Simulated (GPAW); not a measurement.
# Monolayer T-HfTe2: surface electronic structure

How far below the vacuum do the levels of monolayer T-HfTe2 lie, and where along the normal do they sit? Spin–orbit coupling is left out of the bands unless a step names it.

What experiments report for this system:
- Band energy, lower Te 5p valence band against Fermi level: -0.57 eV (ARPES; single layer grown by MBE on HOPG; 10 K; Measured in the low-temperature CDW state, relative to the Fermi level rather than the valence band top; passing remark). “Observation of possible excitonic charge density waves and metal-insulator transitions in atomically thin semimetals”, 2024, arxiv:2401.13886.

Calculated with GPAW 26.7.0; DFT, LDA, PAW datasets of GPAW, plane waves, scalar-relativistic.

## (1) Starting point

Symmetry: P-3m1, No. 164, trigonal system. The conventional cell has a = 3.992 Å, b = 3.992 Å, c = 7.032 Å, α = 90.00°, β = 90.00°, γ = 120.00°. Hf has 6 Te at 2.89 Å nearest. Nearest to Te lie 3 Hf at 2.89 Å. Farther neighbours and most contacts between anions are not listed.

Coordinates:

```xyz
3
Lattice="3.9924 0.0000 0.0000 -1.9962 3.4575 0.0000 0.0000 0.0000 7.0324" Properties=species:S:1:pos:R:3 pbc="T T T"
Hf    0.0000    0.0000    0.0000
Te    1.9962    1.1525    5.2933
Te    0.0000    2.3050    1.7391
```

## (2) The crystal that the slab is cut from

The crystal itself, as given and without relaxation, is the reference for what the surface changes.

Contents of run.py:

```python
import json
import numpy as np
from ase import Atoms
from ase.parallel import paropen
from gpaw import GPAW, PW, FermiDirac, Mixer, MixerDif, setup_paths

atoms = Atoms(['Hf', 'Te', 'Te'],
              cell=[[3.9924, 0.0, 0.0], [-1.9962, 3.45752, 0.0], [0.0, 0.0, 7.032363]],
              scaled_positions=[[0.0, 0.0, 0.0], [0.666667, 0.333333, 0.752699], [0.333333, 0.666667, 0.247301]],
              pbc=(True, True, True))
params = dict(mode=PW(420),
              xc='LDA',
              kpts={'size': (12, 12, 6), 'gamma': True},
              occupations=FermiDirac(0.05),
              nbands=-12,
              maxiter=200,
              txt='gs.txt')
atoms.calc = calc = GPAW(**params)
atoms.get_potential_energy()
ef = calc.get_fermi_level()
nk, ns = len(calc.get_ibz_k_points()), calc.get_number_of_spins()
out = dict(free=atoms.get_potential_energy(force_consistent=True), ef=ef, nel=calc.get_number_of_electrons(), cell=atoms.cell[:], frac=atoms.get_scaled_positions(wrap=False),
           eig=[[calc.get_eigenvalues(k, s) for k in range(nk)] for s in range(ns)], forces=atoms.get_forces(apply_constraint=False))
out['site_potential'] = calc.get_atomic_electrostatic_potentials()
dense = calc.fixed_density(kpts={'size': (12, 12, 8), 'gamma': True}, txt='dos.txt')
out['eig_dense'] = [[dense.get_eigenvalues(k, s) for k in range(len(dense.get_ibz_k_points()))] for s in range(ns)]
dos = dense.dos(shift_fermi_level=False)
e = ef + np.arange(-30, 12, 0.05)
out['e'], out['dos'] = e - ef, dos.raw_dos(e, width=0.1)
with paropen('out.json', 'w') as f:
    json.dump(out, f, default=lambda a: a.tolist())
```

Launch:

```sh
$ OMP_NUM_THREADS=1 mpirun -n 4 gpaw python run.py > run.log
```

Numbers of over 12 decimals in the logs are rounded to 6 here.

The log of the run:

```text
__  _  _
 | _ |_)|_||  |
 |__||  | ||/\| - 26.7.0

units:  Angstrom and eV
cores:  4
OpenMP: True

Versions:

Paths:

Git-hashes:

OMP_NUM_THREADS: 1

Environment variables:
  GPAW_CPUPY:          False
  GPAW_DEBUG:          False
  GPAW_MPI_BACKEND:    cgpaw
  GPAW_MPI_OPTIONS:    None
  GPAW_NO_C_EXTENSION: False
  GPAW_NO_GPU_MPI:     False
  GPAW_TRACE:          False
  GPAW_USE_GPUS:       False

Input parameters:
  mode=PW(ecut=420.0),
  kpts=MonkhorstPack(size=(12, 12, 6), gamma=True),
  maxiter=200,
  nbands=-12,
  occupations=Occupations(name='fermi-dirac', width=0.05, fixmagmom=False),
  xc=XC(name='LDA')

Diagonalizing LCAO Hamiltonian
Converting LCAO to pw mode

             Te

         Te

       Hf

Atoms  # Å, Bohr magnetons
|   | symbol |         x |        y |        z |    initial magnetic moments |
|---|--------|-----------|----------|----------|-----------------------------|
| 0 |     Hf |  0.000000 | 0.000000 | 0.000000 | ( 0.0000,  0.0000,  0.0000) |
| 1 |     Te |  1.996202 | 1.152506 | 5.293253 | ( 0.0000,  0.0000,  0.0000) |
| 2 |     Te | -0.000002 | 2.305014 | 1.739110 | ( 0.0000,  0.0000,  0.0000) |

Unit cell  # Å
| periodic |         x |        y |        z |  lengths |     angles |
|----------|-----------|----------|----------|----------|------------|
|      yes |  3.992400 | 0.000000 | 0.000000 | 3.992400 |  90.000000 |
|      yes | -1.996200 | 3.457520 | 0.000000 | 3.992400 |  90.000000 |
|      yes |  0.000000 | 0.000000 | 7.032363 | 7.032363 | 119.999999 |

Number of symmetries: 2
Symmetry operations  # r_c * U_cc + t_c -> r_c
|   | kind |            matrix            |
|---|------|------------------------------|
| 0 |  E   |  1, 0, 0,  0, 1, 0,  0, 0, 1 |
| 1 |  i   | -1, 0, 0,  0,-1, 0,  0, 0,-1 |

BZ-sampling:
  Number of BZ points: 864
  Number of IBZ points: 436

  Monkhorst-Pack size: [12, 12, 6]
  Monkhorst-Pack shift: [0.041667, 0.041667, 0.083333]

K-points  # in reciprocal-cell coordinates
|     |                                coordinates |     weight |
|-----|--------------------------------------------|------------|
|   0 | ( -0.00000000,  -0.00000000,   0.00000000) | 0.00115741 |
|   1 | ( -0.00000000,  -0.00000000,   0.16666667) | 0.00231481 |
|   2 | ( -0.00000000,  -0.00000000,   0.33333333) | 0.00231481 |
|   3 | ( -0.00000000,  -0.00000000,   0.50000000) | 0.00115741 |
|   4 | ( -0.00000000,   0.08333333,  -0.33333333) | 0.00231481 |
|   5 | ( -0.00000000,   0.08333333,  -0.16666667) | 0.00231481 |
|   6 | ( -0.00000000,   0.08333333,   0.00000000) | 0.00231481 |
|   7 | ( -0.00000000,   0.08333333,   0.16666667) | 0.00231481 |
|   8 | ( -0.00000000,   0.08333333,   0.33333333) | 0.00231481 |
|   9 | ( -0.00000000,   0.08333333,   0.50000000) | 0.00231481 |
| ... |                                            |            |
| 435 | (  0.50000000,   0.50000000,   0.50000000) | 0.00115741 |

Plane wave coefficients: 1943
Cutoff: 420.0 eV

Spin-components: 1 (collinear spins)
Bands:           24
Projectors:      16
Spin-degeneracy: 2
Datatype:        complex128

  Storage: CPU
  Wave functions: 325_304_832 bytes (81_326_208 per core)
  Projectors: 311_750_464 bytes (77_937_616 per core)

Parallelization:
  kpt:    4
  domain: 1
  band:   1

Density:
  Valence electrons: 24.0
  Components: 1
  Grid points: [20 20 35]
  Charge: 0.0  # |e|

Potential:
  Grid points: [20 20 35]

species:
  Hf:
    name:    Hafnium
    Z:       72.0
    valence: 12
    core:    60
    charge:  0.0  # [|e|]
    file:    Hf.LDA.gz
    compensation charges:
      type: gauss
      rc: 0.41  # [Å]
      lmax: 2
    cutoffs:
      filter: 2.36  # [Å]
      core: 4.02  # [Å]
    projectors
    | kind |    occ | energy [eV] | rcut [Å] |
    |------|--------|-------------|----------|
    |   5s |  2.000 |     -66.988 |    1.397 |
    |   6s |  2.000 |      -5.250 |    1.397 |
    |   5p |  6.000 |     -35.740 |    1.307 |
    |   6p |  0.000 |      -1.470 |    1.307 |
    |   5d |  2.000 |      -2.880 |    1.334 |
    |    d |        |      24.331 |    1.334 |

    Using partial waves for Hf as LCAO basis

  Te:
    name:    Tellurium
    Z:       52.0
    valence: 6
    core:    46
    charge:  0.0  # [|e|]
    file:    Te.LDA.gz
    compensation charges:
      type: gauss
      rc: 0.36  # [Å]
      lmax: 2
    cutoffs:
      filter: 2.09  # [Å]
      core: 3.17  # [Å]
    projectors
    | kind |    occ | energy [eV] | rcut [Å] |
    |------|--------|-------------|----------|
    |   5s |  2.000 |     -15.337 |    1.180 |
    |   5p |  4.000 |      -6.113 |    1.196 |
    |    s |        |      11.875 |    1.180 |
    |    p |        |      21.098 |    1.196 |
    |    d |        |       0.000 |    1.238 |

    Using partial waves for Te as LCAO basis

Reference energy: -778916.320775  # eV

eigensolver:
  PPCG
  Converge bands: occupied
  niter=2

density mixing:
  MSR1-Mixer
  Pratt-step length: 0.05
  Maximum mixing coefficient: 0.75
  Old densities: 10
  SVD Regularization: 0.005
  Good broyden scale: 1.0
  Trust region scale: 1.0
  Backstep threshold: 4.0
  History deletion threshold: 6.0
  Fourier metric: weight=20.0, sigma=0.015

occupation numbers:
  Fermi-Dirac:
    width: 0.0500  # eV

poisson solver:
  ecut: 3360.0  # eV

xc functional:
  name: None

Initialization done in: 2.742 s

convergence criteria:
- Maximum [total energy] change in last 3 cyles: 0.0005 eV / valence electron
- Maximum integral of absolute [dens]ity change: 0.0001 electrons / valence electron
- Maximum integral of absolute [eigenst]ate change: 4e-08 eV^2 / valence electron
maximum number of iterations: 200

SCF iterations
|iter     |     time |      energy | eigst |  dens |
|---------|----------|-------------|-------|-------|
|iter:   1|       0s |  -18.693145 | -0.28 |       |
|iter:   2|       4s |  -18.619662 | -2.27 | -1.15 |
|iter:   3|       8s |  -18.403042 | -1.94 | -1.20 |
|iter:   4|      12s |  -18.390271 | -2.82 | -1.60 |
|iter:   5|      16s |  -18.389357 | -3.78 | -1.95 |
|iter:   6|      20s |  -18.386451c| -4.14 | -2.17 |
|iter:   7|      24s |  -18.386448c| -5.65 | -3.18 |
|iter:   8|      28s |  -18.386451c| -6.94 | -3.87 |
|iter:   9|      29s |  -18.386451c| -7.56c| -4.48c|

Converged in 9 steps
SCF loop duration: 34.185 s (3.798 s/step)
Energy contributions relative to reference atoms: (reference = -778916.320775)

Energy contributions:
  Kinetic:          18.193426
  Coulomb:         -20.095025
  Zero:             -0.200916
  External:          0.000000
  Xc:              -16.281045
  Entropy:          -0.005784
  Spinorbit:         0.000000
  ----------------------------
  Free energy:     -18.389343
  Extrapolated:    -18.386451

dipole moment: (-7.268737, -12.589822, -25.606852)  # |e|*Ang

Fermi level: 5.414
Eigenvalues  # (at kpt = [-0.000, -0.000, 0.000])
| band index |      eig [eV] | occ [0-2] |
|------------|---------------|-----------|
|          0 |       -57.377 |     2.000 |
|        ... |               |           |
|          2 |       -26.163 |     2.000 |
|          3 |       -26.159 |     2.000 |
|          4 |        -6.640 |     2.000 |
|          5 |        -5.381 |     2.000 |
|          6 |         0.516 |     2.000 |
|          7 |         3.258 |     2.000 |
|          8 |         3.258 |     2.000 |
|          9 |         5.242 |     1.939 |
|         10 |         5.762 |     0.002 |
|         11 |         5.762 |     0.002 |
|         12 |         6.237 |     0.000 |
|         13 |         6.258 |     0.000 |
|         14 |         6.258 |     0.000 |
|         15 |         9.392 |     0.000 |
|         16 |         9.415 |     0.000 |
|         17 |         9.415 |     0.000 |
|        ... |               |           |
|         23 |        16.054 |     0.000 |

No gap
No difference between direct/indirect transitions

Forces  # eV/Ang
|        x |        y |        z |
|----------|----------|----------|
|  0.00000 |  0.00000 |  0.00000 |  # Hf   0
| -0.00001 |  0.00000 |  0.24563 |  # Te   1
|  0.00001 | -0.00000 | -0.24563 |  # Te   2

Force computation time: 0.251  # s
```

Run time: 70 s. Hardware: 4 MPI ranks of Intel Xeon 6975P-C (Granite Rapids), shared host.

Numbers from this step:

| Quantity | Value |
| --- | --- |
| free energy | -18.39 eV |
| Fermi energy | 5.414 eV |
| DOS at the Fermi level | 0.703 states/eV/cell |

The DOS has structure finer than the step of the table below, so its rows give means over 1 eV, whole bins alone (the curve runs from -13.2 to 7 eV). Peaks (eV: height): -10.6: 7.20, -3.7: 4.16, -2.1: 6.58, -1.4: 3.19, 2.2: 6.97, 3.5: 4.10, 5.4: 2.79.

Table of DOS by E, zero at the Fermi level; means over each step:

```csv
E (eV),DOS (states/eV/cell)
-12,0.374
-11,3.21
-10,0.414
-9,0
-8,0
-7,0
-6,0
-5,0.644
-4,2.45
-3,2.40
-2,4.20
-1,2.00
0,0.832
1,1.81
2,3.55
3,1.42
4,2.77
5,2.07
6,2.05
```

The DOS rests on a finite mesh, so a small value at the Fermi level is uncertain.

(Continued in part 2 of 3.)

[Logs are printed without paths, hosts, clocks, repeated set-up lines and the standing remarks that a program may print on its own settings, such as how far it seeks lower states.]

[Hosts, paths, dates, database ids (printed as entryN), source tags and the programs' standing remarks are cut or masked in the printed files.]

[Maps of the electrostatic potential energy from the unnamed code leave out the sawtooth potential of an applied field or a dipole correction, so their vacuum need not be flat; work functions include it.]
